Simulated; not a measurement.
# Charge state −1 of N_O in ZnO (P6_3mc)

Wanted: the geometry of N_O at charge −1 in ZnO (P6_3mc), and the states that it brings. We take a cell of 72 host atoms with 1 O taken out and 1 N put in.

Program: an electronic-structure code. Level of theory: plane-wave PAW DFT, PBEsol; relaxation of all atoms of a supercell at fixed charge in a uniform background; PAW set soft_1. Results are calculated unless marked as measured.

**1. The structure**

The cell holds 72 atoms: 36 Zn, 35 O and 1 N. Cell: a = 9.694 Å, b = 9.694 Å, c = 10.430 Å, α = 90.0°, β = 90.0°, γ = 120.0°. It derives from ZnO (space group P6_3mc). Nearest the centre at fractional (0.556, 0.444, 0.440): N35 at 0.00 Å, Zn30 at 1.97 Å, Zn62 at 1.97 Å, Zn38 at 1.97 Å, Zn33 at 1.98 Å, O28 at 3.21 Å, O32 at 3.21 Å, O60 at 3.21 Å. The cell carries charge −1.

Coordinates:

```xyz
72
Lattice="9.6937 0.0000 0.0000 -4.8468 8.3950 0.0000 0.0000 0.0000 10.4302" Properties=species:S:1:pos:R:3 pbc="T T T"
Zn    1.6156    0.9328    2.6109
Zn    0.0000    1.8655    0.0033
O     1.6156    0.9328    4.5875
O     0.0000    1.8655    1.9800
Zn    1.6156    0.9328    7.8260
Zn    0.0000    1.8655    5.2185
O     1.6156    0.9328    9.8026
O     0.0000    1.8655    7.1951
Zn    0.0000    3.7311    2.6109
Zn   -1.6156    4.6639    0.0033
O     0.0000    3.7311    4.5875
O    -1.6156    4.6639    1.9800
Zn    0.0000    3.7311    7.8260
Zn   -1.6156    4.6639    5.2185
O     0.0000    3.7311    9.8026
O    -1.6156    4.6639    7.1951
Zn   -1.6156    6.5294    2.6109
Zn   -3.2312    7.4622    0.0033
O    -1.6156    6.5294    4.5875
O    -3.2312    7.4622    1.9800
Zn   -1.6156    6.5294    7.8260
Zn   -3.2312    7.4622    5.2185
O    -1.6156    6.5294    9.8026
O    -3.2312    7.4622    7.1951
Zn    4.8469    0.9328    2.6109
Zn    3.2312    1.8655    0.0033
O     4.8469    0.9328    4.5875
O     3.2312    1.8655    1.9800
Zn    4.8469    0.9328    7.8260
Zn    3.2312    1.8655    5.2185
O     4.8469    0.9328    9.8026
O     3.2312    1.8655    7.1951
Zn    3.2313    3.7311    2.6109
Zn    1.6155    4.6639    0.0033
N     3.2313    3.7311    4.5875
O     1.6155    4.6639    1.9800
Zn    3.2313    3.7311    7.8260
Zn    1.6155    4.6639    5.2185
O     3.2313    3.7311    9.8026
O     1.6155    4.6639    7.1951
Zn    1.6156    6.5294    2.6109
Zn    0.0000    7.4622    0.0033
O     1.6156    6.5294    4.5875
O     0.0000    7.4622    1.9800
Zn    1.6156    6.5294    7.8260
Zn    0.0000    7.4622    5.2185
O     1.6156    6.5294    9.8026
O     0.0000    7.4622    7.1951
Zn    8.0781    0.9328    2.6109
Zn    6.4625    1.8655    0.0033
O     8.0781    0.9328    4.5875
O     6.4625    1.8655    1.9800
Zn    8.0781    0.9328    7.8260
Zn    6.4625    1.8655    5.2185
O     8.0781    0.9328    9.8026
O     6.4625    1.8655    7.1951
Zn    6.4625    3.7311    2.6109
Zn    4.8468    4.6639    0.0033
O     6.4625    3.7311    4.5875
O     4.8468    4.6639    1.9800
Zn    6.4625    3.7311    7.8260
Zn    4.8468    4.6639    5.2185
O     6.4625    3.7311    9.8026
O     4.8468    4.6639    7.1951
Zn    4.8468    6.5294    2.6109
Zn    3.2312    7.4622    0.0033
O     4.8468    6.5294    4.5875
O     3.2312    7.4622    1.9800
Zn    4.8468    6.5294    7.8260
Zn    3.2312    7.4622    5.2185
O     4.8468    6.5294    9.8026
O     3.2312    7.4622    7.1951
```

The host's dielectric constants go in as inputs: (5.30, 5.30, 5.34) for the electrons alone, (10.07, 10.07, 10.93) with the ions, computed on the host (DFPT, PBEsol).

The cell's shortest repeat is 9.7 Å.

**2. Geometry, PBEsol**

Each atom starts 0.04 Å or so off its site in a random direction: a symmetric start keeps its symmetry, and would miss off-centre moves and Jahn–Teller distortions. Forces are taken at one point at (¼, ¼, ¼). The cell holds 1 electron more than the neutral one, with a uniform background that keeps it neutral on the whole.

qm1.relax/input.yaml

```yaml
crystal:
  lattice:
    - [3.23121796, 0.0, 0.0]
    - [-1.61560898, 2.79831683, 0.0]
    - [0.0, 0.0, 5.21511423]
  atoms:
    - { symbol: Zn, position: [0.666667, 0.333333, 0.500641] }
    - { symbol: Zn, position: [0.333333, 0.666667, 0.000641] }
    - { symbol: O, position: [0.666667, 0.333333, 0.879669] }
    - { symbol: O, position: [0.333333, 0.666667, 0.379669] }
  supercell: [3, 3, 2]
  defects: [{ substitution: { at: 34, symbol: "N" } }]
total_charge: -1
basis:
  ecutwfc: 420
  xc_grid: 2
hamiltonian:
  xc: pbesol
  pseudopotentials: { kind: paw, paw: { folder: soft_1 }, xc_functional: pbe }
kpoints:
  mp_grid: { grid: [1, 1, 1], shift: [0.25, 0.25, 0.25] }
scf:
  occupations: { method: fixed }
  max_iter: 100
output:
  forces: true
  charged_corrections:
    epsilon: [5.3, 5.3, 5.34]
    static_epsilon: [10.07, 10.07, 10.93]
    defect_position: [0.555556, 0.444444, 0.439834]
relax:
  f_tol: 0.015
  max_steps: 60
  random_displacement: { amplitude: 0.04, seed: 3141 }
checkpoint:
  write: "../qm1.relax.run"
  compress: false
  write_wavefunctions: true
  write_every: 100000
```

Started as:

```console
> dft run input.yaml --threads 32 --pin off --max-ram 84787MiB --backend cuda --events-out ev --progress --plain --runs-dir out --max-vram 78GiB
```

Numbers of over 12 decimals in the logs are rounded to 6 here.

Log:

```text
[... repeated set-up lines and file paths are left out, and long positions are rounded to six places ...]
Engine: dft, aarch64-unknown-linux-gnu
Pseudopotentials: kind: paw
Pseudopotential: Zn, paw, valence charge 12, recommended cutoff 420 eV (normal), soft_1/Zn.paw
Pseudopotential: O, paw, valence charge 6, recommended cutoff 420 eV (normal), soft_1/O.paw
Pseudopotential: N, paw, valence charge 5, recommended cutoff 420 eV (normal), soft_1/N.paw
Functional definition: PBEsol
  exchange = pbesol_x
  correlation = pbesol_c
[...]
Crystal: 72 atoms, lattice volume = 848.788 Å³
Basis set: ecut = 420 eV, 16571 PW (Γ), exchange–correlation on 144×144×144 points (8 copies of the dense FFT grid, shifted against one another)
Bands: 396, of which v1, the nominal top of the filled ones, is band 324 counted from 1 (323 counted from 0)
Symmetry: 1 space group operations
k-points: 1
Non-local potential: Zn, projectors of the file, l = 0: 2, l = 1: 2, l = 2: 3, l = 3: 1
Non-local potential: O, projectors of the file, l = 0: 2, l = 1: 2, l = 2: 1
Non-local potential: N, projectors of the file, l = 0: 2, l = 1: 2, l = 2: 1
PAW form: soft (Blöchl's): semilocal exchange-correlation on the pseudo side does not see the compensation charge
PAW frozen core: Zn, regenerated for the run's functional, and the local potential with it (the file was generated under x = pbe(κ = 0.804, μ = 0.219515), c = pbe(β = 0.066725))
PAW frozen core: O, regenerated for the run's functional, and the local potential with it (the file was generated under x = pbe(κ = 0.804, μ = 0.219515), c = pbe(β = 0.066725))
PAW frozen core: N, regenerated for the run's functional, and the local potential with it (the file was generated under x = pbe(κ = 0.804, μ = 0.219515), c = pbe(β = 0.066725))
PAW one-centre angular grid: Zn, 590 points (default); XC on 64 Gauss nodes
PAW one-centre angular grid: O, 110 points (default); XC on 64 Gauss nodes
PAW one-centre angular grid: N, 110 points (default); XC on 64 Gauss nodes
Initial density: superposition of atomic densities (chi_scale 0.1, normalization cell, long waves kept (reshape's long-wave potential 0.17 eV rms))
Initial wavefunctions: pseudopotential atomic-orbital guess
[...]
Functional: x = pbesol(κ = 0.804, μ = 0.123457), c = pbesol(β = 0.046)
SCF iter   1: F=—  HF=-138141.363688 eV  |Δ(HF+E_count)|=         —  Δρ=1.06e-1  dr2=6.09e1  Hψ=1444
preconditioner: auto → Resta (q_TF=auto, 2.608 Å⁻¹)  ε∞=6.6  [insulator: Δε(μ)=2.668 eV  Ē_g=13.709 eV  n_scr=242 (ndim 8)  ℏωp=32.4 eV  f_vac=0.000  ε∞_Penn≈6.6]
SCF iter   2: F=—  HF=-138126.594987 eV  |Δ(HF+E_count)|=    1.48e1  Δρ=2.36e-2  dr2=5.49e0  Hψ=730
[...]
SCF iter  11: F=-138124.486058 eV  HF=-138124.486061 eV  |Δ(HF+E_count)|=   2.18e-6  Δρ=2.97e-5  dr2=5.07e-6  Hψ=1344
SCF 1 converged in 11 iterations: F = -138124.486058 eV  dr2 = 5.07e-6
  greatest PAW one-centre occupation: 0.988 electrons in one spin orbital (limit 2), on the Zn atom at site 36 (counted from 0), in its partial waves of l = 2
relax step   1: F+E_penalty+E_count = -138124.48605802 eV  Δ(F+E_penalty+E_count) = +0.000e0 eV  max|allowed force component| = 1.237e0 eV/Å  Δτ_max = 0.0000 Å  (11 SCF iters, dr2 threshold 5.63e-6 eV, accepted)
[... the SCF cycles and remarks between the steps are left out from here to the last step ...]
relax step   2: F+E_penalty+E_count = -138125.18040183 eV  Δ(F+E_penalty+E_count) = -6.943e-1 eV  max|allowed force component| = 7.760e-1 eV/Å  Δτ_max = 0.0443 Å  (6 SCF iters, dr2 threshold 9.56e-5 eV, accepted)
relax step   3: F+E_penalty+E_count = -138125.62041360 eV  Δ(F+E_penalty+E_count) = -4.400e-1 eV  max|allowed force component| = 1.086e-1 eV/Å  Δτ_max = 0.0503 Å  (6 SCF iters, dr2 threshold 3.76e-5 eV, accepted)
relax step   4: F+E_penalty+E_count = -138125.62647241 eV  Δ(F+E_penalty+E_count) = -6.059e-3 eV  max|allowed force component| = 2.223e-2 eV/Å  Δτ_max = 0.0085 Å  (6 SCF iters, dr2 threshold 7.37e-7 eV, accepted)
[...]
SCF iter   1: F=—  HF=-138125.624174 eV  |Δ(HF+E_count)|=         —  Δρ=3.10e-4  dr2=3.36e-4  Hψ=980
[...]
SCF iter   2: F=—  HF=-138125.624092 eV  |Δ(HF+E_count)|=   8.15e-5  Δρ=1.70e-4  dr2=1.03e-4  Hψ=432
SCF iter   3: F=—  HF=-138125.626978 eV  |Δ(HF+E_count)|=   2.89e-3  Δρ=3.85e-5  dr2=9.53e-6  Hψ=619
SCF iter   4: F=—  HF=-138125.627070 eV  |Δ(HF+E_count)|=   9.23e-5  Δρ=9.58e-6  dr2=1.07e-6  Hψ=654
SCF iter   5: F=—  HF=-138125.627070 eV  |Δ(HF+E_count)|=   2.16e-8  Δρ=6.07e-6  dr2=3.41e-7  Hψ=619
SCF iter   6: F=-138125.627070 eV  HF=-138125.627070 eV  |Δ(HF+E_count)|=   9.03e-8  Δρ=2.27e-6  dr2=5.29e-8  Hψ=1345
SCF 5 converged in 6 iterations: F = -138125.627070 eV  dr2 = 5.29e-8
relax step   5: F+E_penalty+E_count = -138125.62706987 eV  Δ(F+E_penalty+E_count) = -5.975e-4 eV  max|allowed force component| = 8.939e-3 eV/Å  Δτ_max = 0.0034 Å  (6 SCF iters, accepted)
[...]
NSCF: frozen V_eff on 1 k-points
the band table was solved once a step of the walk had ended and its energy, with any forces and stress, was formed, with the checks that follow a solve (1954 applications of the Hamiltonian). They found nothing against the state; [...]
SCF converged after 6 iterations
Free energy (F): -138125.627070 eV
Harris-Foulkes:  -138125.627070 eV  (|F-HF|=3.55e-8)
Internal energy: -138125.627070 eV  (E = F + TS)
E sigma→0 (E₀):  -138125.627070 eV
Fermi energy:    7.518490 eV
--- Per-component energies (eV) ---
  E_band       = 1122.991079
  E_kinetic    = 11308.146353
  E_local      = -79492.303279  (includes V_loc(G=0)·N_el)
  E_nonlocal   = 31622.956167
  E_hartree    = 29765.818260
  E_xc         = -5314.421724
  E_vxc        = -5076.666574  (∫ρ·V_xc dr)
  E_paw        = -72659.936772  (= ΣΔE_a)
  E_vpaw       = -16770.801634  (= ΣTr[D̂ρ^β])
  E_aug_tail   = 0.020974  (compensation charges beyond the density's cutoff)
  E_ewald      = -53385.875036
  E_core_change = 29.967986  (= ΣΔE_core)
  E_smearing   = -0.000000  (= −TS)
  E_closure    = 0.000000  (closes the sum)
  E_deformation_potential = -14.166041  (in the stress; not in F)
  Σ components = -138125.627070   (vs F -138125.627070, Δ=0.00e0)
--- Forces (eV/Å), atoms counted from 1 ---
  atom   1  Zn    -0.00121271    -0.00359285     0.00567459
  atom   2  Zn     0.00291718    -0.00011310     0.00418210
  [... 4 atoms left out ...]
  [... 66 more lines of this table ...]
  max |Σ_I F_I| component: 5.12e-5 eV/Å
--- Charged-cell corrections in eV (Makov–Payne, q = -1.000 e, ε = [10.070, 10.070, 10.930]) ---
  F (periodic)     = -138125.627070  (uncorrected; the corrections below are reported, never added to it)
  E_corr1          = +0.209406  (monopole, q²α_M/2ε̄L, of the cell on which ε is isotropic)
  F Makov-Payne    = -138125.417664  (F + E_corr1; no measured alignment; for a localised charge, not one spread in a band: unchecked)
  no potential alignment in this run, which stands beside a crystal: run the host's input off dft write-host-input, and read the two finished runs by dft place-levels (neither reads a slab, a wire or a sheet, whose cell leaves a vacuum)
--- Band table (eV) ---
  k-point 0: bands = ["-10.8366", "-10.7158", "-10.6679", "-10.6329", "-10.5384", "-10.4630", "-10.3975", "-10.3817", "-10.3646", [... rest cut ...]
--- Relaxed structure (5 steps of the walk, 5 accepted, 0 SCFs on fresh bases) ---
  F+E_penalty+E_count = -138125.62706987 eV   max|allowed force component| = 8.939e-3 eV/Å
  atoms:
    - { symbol: Zn, position: [0.225284, 0.111998, 0.251858] }
    - { symbol: Zn, position: [0.110805, 0.222045, 0.001833] }
    [... 4 atoms left out ...]
  [... 66 more lines of this table ...]
```

Elapsed: 3.9 s, on 1 × NVIDIA GB200 with 32 threads of Arm Neoverse V2, shared host; peak memory 1.4 GiB.

Step by step:

| step | energy less that of the first step (eV) | largest force component (eV/Å) |
| --- | --- | --- |
| 1 | 0.0000 | 1.2366 |
| 2 | -0.6943 | 0.7760 |
| 3 | -1.1344 | 0.1086 |
| 4 | -1.1404 | 0.0222 |
| 5 | -1.1410 | 0.0089 |

The atoms that moved most (Å, from the sites as typed, ahead of the random displacement, the mean shift of all atoms taken out):

| atom | dx | dy | dz | length |
| --- | --- | --- | --- | --- |
| Zn62 | -0.061 | -0.035 | -0.021 | 0.074 |
| Zn30 | -0.002 | 0.068 | -0.020 | 0.071 |
| Zn37 | 0.003 | -0.001 | -0.070 | 0.070 |
| Zn33 | 0.007 | 0.000 | 0.067 | 0.067 |
| Zn38 | 0.051 | -0.031 | -0.026 | 0.065 |
| O60 | 0.010 | 0.004 | -0.050 | 0.051 |
| O28 | 0.004 | -0.007 | -0.049 | 0.049 |
| O39 | -0.003 | 0.003 | -0.048 | 0.048 |

The largest force component ends at 0.0089 eV/Å, within the tolerance of 0.015 eV/Å. The energy fell by 1.14 eV, counted from the randomly displaced start.

Neighbours of N35 at the end:

| atom | distance (Å) |
| --- | --- |
| Zn30 | 1.900 |
| Zn38 | 1.900 |
| Zn62 | 1.901 |
| Zn33 | 1.908 |
| Zn37 | 3.170 |
| O40 | 3.234 |
| O32 | 3.243 |
| O36 | 3.244 |
| O64 | 3.244 |
| O3 | 3.247 |
| O67 | 3.249 |
| O28 | 3.249 |
| O11 | 3.251 |
| O43 | 3.252 |
| O27 | 3.254 |
| O59 | 3.254 |

**3. A series in k-points**

qm1.kg/input.yaml

```yaml
crystal:
  checkpoint: "../qm1.relax.run"
  host: checkpoint
total_charge: -1
basis:
  ecutwfc: 420
  xc_grid: 2
hamiltonian:
  xc: pbesol
  pseudopotentials: { kind: paw, paw: { folder: soft_1 }, xc_functional: pbe }
kpoints:
  mp_grid: { grid: [1, 1, 1] }
scf:
  occupations: { method: fixed }
  max_iter: 100
output:
  forces: true
  charged_corrections:
    epsilon: [5.3, 5.3, 5.34]
    static_epsilon: [10.07, 10.07, 10.93]
    defect_position: [0.555556, 0.444444, 0.439834]
  eigenvalues: true
checkpoint:
  read: "../qm1.relax.run"
  write: "../qm1.kg.run"
  compress: false
  write_wavefunctions: false
  write_every: 100000
```

Single points on the same structure, on 1 × NVIDIA GB200 with 32 threads of Arm Neoverse V2, shared host:

| setting | threads | energy less the last (eV) | largest force (eV/Å) | SCF cycles | time | peak memory (GiB) |
| --- | --- | --- | --- | --- | --- | --- |
| 1x1x1 Gamma-centred | 32 | 2.4659 | 0.109 | 9 | 1.6 s | 1.1 |
| 1x1x1 shifted 0.25 0.25 0.25 | 32 | -0.6463 | 0.009 | 2 | 1.7 s | 1.4 |
| 2x2x2 Gamma-centred | 32 | 0.0546 | 0.029 | 8 | 2.2 s | 1.3 |
| 2x2x2 shifted 0.5 0.5 0.5 | 32 | -0.0130 | 0.032 | 8 | 2.2 s | 1.2 |
| 3x3x3 Gamma-centred | 32 | 0.0059 | 0.027 | 8 | 4 s | 1.6 |
| 4x4x4 shifted 0.5 0.5 0.5 | 32 | 0.0000 | 0.029 | 8 | 7.2 s | 2.3 |

**4. Outcome**

| Quantity | Value |
| --- | --- |
| charge | −1 |
| total moment | none, the run has no spin polarisation |
| energy gained in the first finished relaxation of this state as set up | 1.14 eV, from the randomly displaced start |
| largest displacement from the ideal sites | 0.07 Å |
| neighbours of N35 | Zn 1.90, Zn 1.90, Zn 1.90, Zn 1.91, Zn 3.17, O 3.23, O 3.24, O 3.24, O 3.24, O 3.25, O 3.25, O 3.25, O 3.25, O 3.25 Å |
| move of N35 off its site | 0.01 Å |

In words: At charge −1 the cell relaxes by 1.14 eV from its start (a figure that depends in part on that start) in its first finished relaxation; after the last one (PBEsol) atoms stand up to 0.07 Å from the ideal sites. The energy fell by 1.141 eV from the randomly displaced start; against the sites as typed, Zn62 ends farthest off, by 0.07 Å, once the mean shift is taken out. The character of the states at the filling edge was not obtained, because no run with that analysis finished for this charge. Keep in mind: one k-point off the zone centre stands for the whole zone; PBEsol makes the gap too small and tends to spread out bound carriers.

[Logs are printed without paths, hosts, clocks, repeated set-up lines and the standing remarks that a program may print on its own settings, such as how far it seeks lower states.]

[Hosts, paths, dates, database ids (printed as entryN), source tags and the programs' standing remarks are cut or masked in the printed files.]

[A defect's name tells the site on which it was built; relaxed atoms can leave that site.]

[For some hosts the program warned that the k-mesh of the response run may be too coarse for force constants and the static dielectric constant; such warnings are not shown here.]
